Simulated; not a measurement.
## Al_Ge (−1) in a 48-atom cell of ThGeO4 (I4_1/amd)

Aim: the structure, spin and electronic states of Al_Ge in ThGeO4 (I4_1/amd) with charge −1. The model is a cell of 48 host atoms with 1 Ge taken out and 1 Al put in.

Program: an electronic-structure code. Level of theory: plane-wave PAW DFT, PBEsol; relaxation and single points of a defect supercell at fixed charge in a uniform background. Results are calculated unless marked as measured.

## 1. Set-up

The cell holds 48 atoms: 8 Th, 7 Ge, 1 Al and 32 O. Cell: a = 9.748 Å, b = 9.748 Å, c = 10.235 Å, α = 58.3°, β = 58.3°, γ = 63.3°. It derives from ThGeO4 (space group I4_1/amd). Nearest the centre at fractional (0.500, 0.500, 0.500): Al15 at 0.00 Å, O30 at 1.76 Å, O47 at 1.76 Å, O34 at 1.76 Å, O19 at 1.76 Å, Th2 at 3.27 Å, Th4 at 3.27 Å, O26 at 3.62 Å. The cell carries charge −1.

Known beforehand: the electronic dielectric constant, (3.93, 3.93, 4.27), and the static one, (14.55, 14.55, 13.71), from a response run on this crystal (DFPT, PBEsol) at that run's own cell.

The cell's shortest repeat is 9.7 Å.

## 2. Relaxation, PBEsol

Random displacements of about 0.08 Å break the site symmetry at the start, so that the relaxation can reach a distorted minimum if there is one. Forces are taken at the zone centre alone. The cell holds 1 electron more than the neutral one, with a uniform background that keeps it neutral on the whole.

qm1.relax/input.yaml

```yaml
crystal:
  lattice:
    - [0.0, 7.23753662, 6.53044721]
    - [7.23753662, 0.0, 6.53044721]
    - [7.23753662, 7.23753662, 0.0]
  atoms:
    - { symbol: Th, position: [0.0, 0.0, 0.5] }
    - { symbol: Th, position: [0.25, 0.25, 0.75] }
    - { symbol: Th, position: [0.5, 0.5, 0.0] }
    - { symbol: Th, position: [0.75, 0.75, 0.25] }
    - { symbol: Th, position: [0.125, 0.625, 0.375] }
    - { symbol: Th, position: [0.375, 0.875, 0.625] }
    - { symbol: Th, position: [0.625, 0.125, 0.875] }
    - { symbol: Th, position: [0.875, 0.375, 0.125] }
    - { symbol: Ge, position: [0.125, 0.625, 0.875] }
    - { symbol: Ge, position: [0.375, 0.875, 0.125] }
    - { symbol: Ge, position: [0.625, 0.125, 0.375] }
    - { symbol: Ge, position: [0.875, 0.375, 0.625] }
    - { symbol: Ge, position: [0.0, 0.0, 0.0] }
    - { symbol: Ge, position: [0.25, 0.25, 0.25] }
    - { symbol: Ge, position: [0.5, 0.5, 0.5] }
    - { symbol: Ge, position: [0.75, 0.75, 0.75] }
    - { symbol: O, position: [0.00179468, 0.81917169, 0.18082831] }
    - { symbol: O, position: [0.25179468, 0.06917169, 0.43082831] }
    - { symbol: O, position: [0.50179468, 0.31917169, 0.68082831] }
    - { symbol: O, position: [0.75179468, 0.56917169, 0.93082831] }
    - { symbol: O, position: [0.12679468, 0.44417169, 0.87320532] }
    - { symbol: O, position: [0.37679468, 0.69417169, 0.12320532] }
    - { symbol: O, position: [0.62679468, 0.94417169, 0.37320532] }
    - { symbol: O, position: [0.87679468, 0.19417169, 0.62320532] }
    - { symbol: O, position: [0.19417169, 0.87679468, 0.30582831] }
    - { symbol: O, position: [0.44417169, 0.12679468, 0.55582831] }
    - { symbol: O, position: [0.69417169, 0.37679468, 0.80582831] }
    - { symbol: O, position: [0.94417169, 0.62679468, 0.05582831] }
    - { symbol: O, position: [0.06917169, 0.25179468, 0.24820532] }
    - { symbol: O, position: [0.31917169, 0.50179468, 0.49820532] }
    - { symbol: O, position: [0.56917169, 0.75179468, 0.74820532] }
    - { symbol: O, position: [0.81917169, 0.00179468, 0.99820532] }
    - { symbol: O, position: [0.24820532, 0.43082831, 0.25179468] }
    - { symbol: O, position: [0.49820532, 0.68082831, 0.50179468] }
    - { symbol: O, position: [0.74820532, 0.93082831, 0.75179468] }
    - { symbol: O, position: [0.99820532, 0.18082831, 0.00179468] }
    - { symbol: O, position: [0.12320532, 0.80582831, 0.69417169] }
    - { symbol: O, position: [0.37320532, 0.05582831, 0.94417169] }
    - { symbol: O, position: [0.62320532, 0.30582831, 0.19417169] }
    - { symbol: O, position: [0.87320532, 0.55582831, 0.44417169] }
    - { symbol: O, position: [0.05582831, 0.37320532, 0.62679468] }
    - { symbol: O, position: [0.30582831, 0.62320532, 0.87679468] }
    - { symbol: O, position: [0.55582831, 0.87320532, 0.12679468] }
    - { symbol: O, position: [0.80582831, 0.12320532, 0.37679468] }
    - { symbol: O, position: [0.18082831, 0.99820532, 0.81917169] }
    - { symbol: O, position: [0.43082831, 0.24820532, 0.06917169] }
    - { symbol: O, position: [0.68082831, 0.49820532, 0.31917169] }
    - { symbol: O, position: [0.93082831, 0.74820532, 0.56917169] }
  supercell: [1, 1, 1]
  defects: [{ substitution: { at: 14, symbol: Al } }]
total_charge: -1
basis:
  ecutwfc: 420
  xc_grid: 2
hamiltonian:
  xc: pbesol
kpoints:
  mp_grid: { grid: [1, 1, 1] }
scf:
  occupations: { method: fixed }
  max_iter: 80
output:
  forces: true
  charged_corrections:
    epsilon: [3.93, 3.93, 4.27]
    static_epsilon: [14.55, 14.55, 13.71]
relax:
  f_tol: 0.02
  max_steps: 80
  random_displacement: { amplitude: 0.08, seed: 5249 }
checkpoint:
  write: "../qm1.relax.run"
  compress: false
  write_wavefunctions: true
  write_every: 100000
```

Launch:

```console
$ dft run input.yaml --threads 4 --pin off --max-ram 7536MiB --backend cpu --events-out ev --progress --plain --runs-dir out
```

Numbers of over 12 decimals in the logs are rounded to 6 here.

Output:

```text
[... repeated set-up lines and file paths are left out, and long positions are rounded to six places ...]
Engine: dft, aarch64-unknown-linux-gnu
Pseudopotentials: kind: paw
Pseudopotential: Th, paw, valence charge 12, recommended cutoff 420 eV (normal), Th.paw
Pseudopotential: Ge, paw, valence charge 14, recommended cutoff 420 eV (normal), Ge.paw
Pseudopotential: Al, paw, valence charge 3, recommended cutoff 420 eV (normal), Al.paw
Pseudopotential: O, paw, valence charge 6, recommended cutoff 420 eV (normal), O.paw
Functional definition: PBEsol
  exchange = pbesol_x
  correlation = pbesol_c
Crystal: 48 atoms, lattice volume = 684.155 Å³
Basis set: ecut = 420 eV, 13357 PW (Γ), exchange–correlation on 144×144×144 points (8 copies of the dense FFT grid, shifted against one another)
Bands: 243, of which v1, the nominal top of the filled ones, is band 195 counted from 1 (194 counted from 0)
Symmetry: 1 space group operations
k-points: 1
Non-local potential: Th, projectors of the file, l = 0: 3, l = 1: 2, l = 2: 2, l = 3: 3
Non-local potential: Ge, projectors of the file, l = 0: 2, l = 1: 2, l = 2: 3, l = 3: 1
Non-local potential: Al, projectors of the file, l = 0: 2, l = 1: 2, l = 2: 1
Non-local potential: O, projectors of the file, l = 0: 2, l = 1: 2, l = 2: 1
PAW form: soft (Blöchl's): semilocal exchange-correlation on the pseudo side does not see the compensation charge
PAW frozen core: Th, regenerated for the run's functional, and the local potential with it (the file was generated under x = pbe(κ = 0.804, μ = 0.219515), c = pbe(β = 0.066725))
PAW frozen core: Ge, regenerated for the run's functional, and the local potential with it (the file was generated under x = pbe(κ = 0.804, μ = 0.219515), c = pbe(β = 0.066725))
PAW frozen core: Al, regenerated for the run's functional, and the local potential with it (the file was generated under x = pbe(κ = 0.804, μ = 0.219515), c = pbe(β = 0.066725))
PAW frozen core: O, regenerated for the run's functional, and the local potential with it (the file was generated under x = pbe(κ = 0.804, μ = 0.219515), c = pbe(β = 0.066725))
PAW one-centre angular grid: Th, 590 points (default); XC on 64 Gauss nodes
PAW one-centre angular grid: Ge, 590 points (default); XC on 64 Gauss nodes
PAW one-centre angular grid: Al, 110 points (default); XC on 64 Gauss nodes
PAW one-centre angular grid: O, 110 points (default); XC on 64 Gauss nodes
Initial density: superposition of atomic densities (neutral atoms scaled as one to the charged cell's electrons: chi_scale 0, normalization atom), corrected by the library's trained network
Initial wavefunctions: pseudopotential atomic-orbital guess
Functional: x = pbesol(κ = 0.804, μ = 0.123457), c = pbesol(β = 0.046)
SCF iter   1: F=—  HF=-152739.670731 eV  |F-HF|=—  |Δ(HF+E_count)|=         —  Δρ=1.90e-2  dr2=2.04e0  ethr=1.77e-3  ⟨swp⟩=5.0  Hψ=786  notcnv=0  defer=46
preconditioner: auto → Resta (q_TF=auto, 2.484 Å⁻¹)  ε∞=4.1  [insulator: Δε(μ)=3.230 eV  Ē_g=15.594 eV  n_scr=172 (ndim 8)  ℏωp=27.5 eV  f_vac=0.072  ε∞_Penn≈4.1]
SCF iter   2: F=—  HF=-152739.170379 eV  |F-HF|=—  |Δ(HF+E_count)|=   5.00e-1  Δρ=4.44e-3  dr2=1.11e-1  ethr=5.22e-4  ⟨swp⟩=3.0  Hψ=399  notcnv=0  defer=46
SCF iter   3: F=—  HF=-152739.150080 eV  |F-HF|=—  |Δ(HF+E_count)|=   2.03e-2  Δρ=2.01e-3  dr2=2.82e-2  ethr=2.85e-5  ⟨swp⟩=3.0  Hψ=299  notcnv=0  defer=46
SCF iter   4: F=—  HF=-152739.147156 eV  |F-HF|=—  |Δ(HF+E_count)|=   2.92e-3  Δρ=9.09e-4  dr2=5.47e-3  ethr=7.24e-6  ⟨swp⟩=3.0  Hψ=391  notcnv=0  defer=46
SCF iter   5: F=—  HF=-152739.147335 eV  |F-HF|=—  |Δ(HF+E_count)|=   1.79e-4  Δρ=2.16e-4  dr2=3.21e-4  ethr=1.40e-6  ⟨swp⟩=2.0  Hψ=410  notcnv=0  defer=46
SCF iter   6: F=—  HF=-152739.147514 eV  |F-HF|=—  |Δ(HF+E_count)|=   1.79e-4  Δρ=7.99e-5  dr2=5.06e-5  ethr=8.23e-8  ⟨swp⟩=2.0  Hψ=387  notcnv=0  defer=46
SCF iter   7: F=—  HF=-152739.147531 eV  |F-HF|=—  |Δ(HF+E_count)|=   1.69e-5  Δρ=4.50e-5  dr2=1.27e-5  ethr=2.56e-9  ⟨swp⟩=5.0  Hψ=768  notcnv=0
SCF iter   8: F=-152739.147532 eV  HF=-152739.147532 eV  |F-HF|=6.09e-7  |Δ(HF+E_count)|=   7.76e-7  Δρ=1.45e-5  dr2=1.43e-6  ethr=2.56e-9  ⟨swp⟩=4.0  Hψ=705  notcnv=0
SCF 1 converged in 8 iterations: F = -152739.147532 eV  dr2 = 1.43e-6
  greatest PAW one-centre occupation: 0.999 electrons in one spin orbital (limit 2), on the Ge atom at site 11 (counted from 0), in its partial waves of l = 2
relax step   1: F+E_penalty+E_count = -152739.14753227 eV  Δ(F+E_penalty+E_count) = +0.000e0 eV  max|allowed force component| = 4.982e0 eV/Å  Δτ_max = 0.0000 Å  (8 SCF iters, dr2 threshold 1.00e-5 eV, accepted)
[... the SCF cycles and remarks between the steps are left out from here to the last step ...]
relax step   2: F+E_penalty+E_count = -152741.20427307 eV  Δ(F+E_penalty+E_count) = -2.057e0 eV  max|allowed force component| = 2.545e0 eV/Å  Δτ_max = 0.1951 Å  (7 SCF iters, dr2 threshold 1.00e-4 eV, accepted)
relax step   3: F+E_penalty+E_count = -152742.21240098 eV  Δ(F+E_penalty+E_count) = -1.008e0 eV  max|allowed force component| = 3.549e-1 eV/Å  Δτ_max = 0.1164 Å  (6 SCF iters, dr2 threshold 1.00e-4 eV, accepted)
relax step   4: F+E_penalty+E_count = -152742.23213494 eV  Δ(F+E_penalty+E_count) = -1.973e-2 eV  max|allowed force component| = 1.238e-1 eV/Å  Δτ_max = 0.0314 Å  (6 SCF iters, dr2 threshold 7.87e-6 eV, accepted)
relax step   5: F+E_penalty+E_count = -152742.23526672 eV  Δ(F+E_penalty+E_count) = -3.132e-3 eV  max|allowed force component| = 5.411e-3 eV/Å  Δτ_max = 0.0122 Å  (6 SCF iters, dr2 threshold 9.58e-7 eV, accepted)
iter 1 solved again at ethr=7.64e-11 eV; its pass at ethr=3.10e-3 eV (dr2=2.98e-7 eV) is discarded
SCF iter   1: F=—  HF=-152742.235278 eV  |F-HF|=—  |Δ(HF+E_count)|=         —  Δρ=7.06e-6  dr2=2.96e-7  ethr=7.64e-11  ⟨swp⟩=1.0  Hψ=593  notcnv=0  defer=43
SCF iter   2: F=-152742.235267 eV  HF=-152742.235267 eV  |F-HF|=4.68e-8  |Δ(HF+E_count)|=   1.08e-5  Δρ=3.15e-6  dr2=7.57e-8  ethr=2.56e-11  ⟨swp⟩=2.0  Hψ=767  notcnv=0
SCF 6 converged in 2 iterations: F = -152742.235267 eV  dr2 = 7.57e-8
relax step   6: F+E_penalty+E_count = -152742.23526683 eV  Δ(F+E_penalty+E_count) = -1.108e-7 eV  max|allowed force component| = 5.344e-3 eV/Å  Δτ_max = 0.0000 Å  (2 SCF iters, accepted)
NSCF: frozen V_eff on 1 k-points
the band table was solved once a step of the walk had ended and its energy, with any forces and stress, was formed, with the checks that follow a solve (1155 applications of the Hamiltonian). They found nothing against the state; [...]
SCF converged after 2 iterations
Free energy (F): -152742.235267 eV
Harris-Foulkes:  -152742.235267 eV  (|F-HF|=4.68e-8)
Internal energy: -152742.235267 eV  (E = F + TS)
E sigma→0 (E₀):  -152742.235267 eV
Fermi energy:    7.723850 eV
--- Per-component energies (eV) ---
  E_band       = -1441.462710
  E_kinetic    = 8252.718651
  E_local      = -34535.636191  (includes V_loc(G=0)·N_el)
  E_nonlocal   = 5818.782277
  E_hartree    = 13865.233291
  E_xc         = -6003.360094
  E_vxc        = -4921.414859  (∫ρ·V_xc dr)
  E_paw        = -114214.578901  (= ΣΔE_a)
  E_vpaw       = -3786.456812  (= ΣTr[D̂ρ^β])
  E_aug_tail   = 0.078804  (compensation charges beyond the density's cutoff)
  E_ewald      = -25934.145638
  E_core_change = 8.672535  (= ΣΔE_core)
  E_smearing   = -0.000000  (= −TS)
  E_closure    = -0.000000  (closes the sum)
  E_deformation_potential = -17.142618  (in the stress; not in F)
  Σ components = -152742.235267   (vs F -152742.235267, Δ=0.00e0)
--- Forces (eV/Å), atoms counted from 1 ---
  atom   1  Th    -0.00114049     0.00118165     0.00176426
  atom   2  Th    -0.00163822     0.00506564    -0.00078314
  [... 1 atom left out ...]
  atom   4  Th     0.00341076    -0.00340363    -0.00153324
  [... 10 atoms left out ...]
  atom  15  Al     0.00113944     0.00047061    -0.00282363
  [... 3 atoms left out ...]
  atom  19  O      0.00101846    -0.00383836    -0.00323481
  [... 1 atom left out ...]
  atom  21  O     -0.00133937     0.00121246    -0.00012597
  [... 4 atoms left out ...]
  atom  26  O      0.00325626    -0.00215907    -0.00243304
  [... 3 atoms left out ...]
  atom  30  O      0.00037872     0.00192027    -0.00378097
  [... 3 atoms left out ...]
  atom  34  O     -0.00225470     0.00054812     0.00534379
  [... 8 atoms left out ...]
  atom  43  O     -0.00020981     0.00284248     0.00015712
  [... 3 atoms left out ...]
  atom  47  O      0.00463061     0.00008906     0.00275051
  [... 1 atom left out ...]
  max |Σ_I F_I| component: 1.26e-5 eV/Å
--- Charged-cell corrections in eV (Makov–Payne, q = -1.000 e, ε = [14.550, 14.550, 13.710]) ---
  F (periodic)     = -152742.235267  (uncorrected; the corrections below are reported, never added to it)
  E_corr1          = +0.165438  (monopole, q²α_M/2ε̄L, of the cell on which ε is isotropic)
  F Makov-Payne    = -152742.069829  (F + E_corr1; no measured alignment; for a localised charge, not one spread in a band: unchecked)
  no potential alignment in this run, which stands beside a crystal: run the host's input off dft write-host-input, and read the two finished runs by dft place-levels (neither reads a slab, a wire or a sheet, whose cell leaves a vacuum)
--- Band table (eV) ---
  k-point 0: bands = ["-28.9593", "-28.9555", "-28.7827", "-28.7791", [... 235 left out ...] "13.7153", "13.7215", "13.7238", "13.7418"]
--- Relaxed structure (6 steps of the walk, 6 accepted, 0 SCFs on fresh bases) ---
  F+E_penalty+E_count = -152742.23526683 eV   max|allowed force component| = 5.344e-3 eV/Å
  atoms:
    - { symbol: Th, position: [-0.000608, -0.000473, 0.500425] }
    - { symbol: Th, position: [0.253528, 0.253493, 0.746427] }
    [... 1 atom left out ...]
    - { symbol: Th, position: [0.745511, 0.745387, 0.254506] }
    [... 10 atoms left out ...]
    - { symbol: Al, position: [0.499543, 0.499416, 0.500449] }
    [... 3 atoms left out ...]
    - { symbol: O, position: [0.499678, 0.316743, 0.683140] }
    [... 1 atom left out ...]
    - { symbol: O, position: [0.124478, 0.444370, 0.875311] }
    [... 4 atoms left out ...]
    - { symbol: O, position: [0.444322, 0.124519, 0.555634] }
    [... 3 atoms left out ...]
    - { symbol: O, position: [0.316878, 0.499561, 0.500288] }
    [... 3 atoms left out ...]
    - { symbol: O, position: [0.499315, 0.682104, 0.500621] }
    [... 8 atoms left out ...]
    - { symbol: O, position: [0.554680, 0.874387, 0.125549] }
    [... 3 atoms left out ...]
    - { symbol: O, position: [0.682208, 0.499268, 0.317780] }
    [... 1 atom left out ...]
```

The job ended after 26 s (4 threads of Arm Neoverse V1, shared host; peak memory 0.99 GiB).

Relaxation path:

| step | energy less that of the first step (eV) | largest force component (eV/Å) |
| --- | --- | --- |
| 1 | 0.0000 | 4.9821 |
| 2 | -2.0567 | 2.5448 |
| 3 | -3.0649 | 0.3549 |
| 4 | -3.0846 | 0.1238 |
| 5 | -3.0877 | 0.0054 |
| 6 | -3.0877 | 0.0053 |

The atoms that moved most (Å, from the sites as typed, ahead of the random displacement, the mean shift of all atoms taken out):

| atom | dx | dy | dz | length |
| --- | --- | --- | --- | --- |
| Th2 | 0.000 | 0.000 | 0.053 | 0.053 |
| Th4 | 0.000 | 0.001 | -0.052 | 0.052 |
| Th5 | 0.000 | 0.046 | 0.003 | 0.046 |
| Th6 | -0.046 | -0.001 | -0.003 | 0.046 |
| Th8 | 0.046 | -0.001 | -0.003 | 0.046 |
| Th7 | 0.000 | -0.045 | 0.003 | 0.045 |
| O47 | -0.002 | 0.001 | 0.023 | 0.023 |
| O19 | 0.000 | 0.002 | -0.023 | 0.023 |

The largest force component ends at 0.0053 eV/Å, within the tolerance of 0.02 eV/Å. The energy fell by 3.09 eV, counted from the randomly displaced start.

Neighbours of Al15 at the end:

```
atom  distance (Å)
 O34         1.781
 O47         1.781
 O30         1.781
 O19         1.781
 Th4         3.213
 Th2         3.213
 O40         3.639
 O26         3.639
 O43         3.639
 O21         3.640
```

(Continued in part 2 of 2.)

[Logs are printed without paths, hosts, clocks, repeated set-up lines and the standing remarks that a program may print on its own settings, such as how far it seeks lower states.]

[Hosts, paths, dates, database ids (printed as entryN), source tags and the programs' standing remarks are cut or masked in the printed files.]

[A defect's name tells the site on which it was built; relaxed atoms can leave that site.]

[For some hosts the program warned that the k-mesh of the response run may be too coarse for force constants and the static dielectric constant; such warnings are not shown here.]
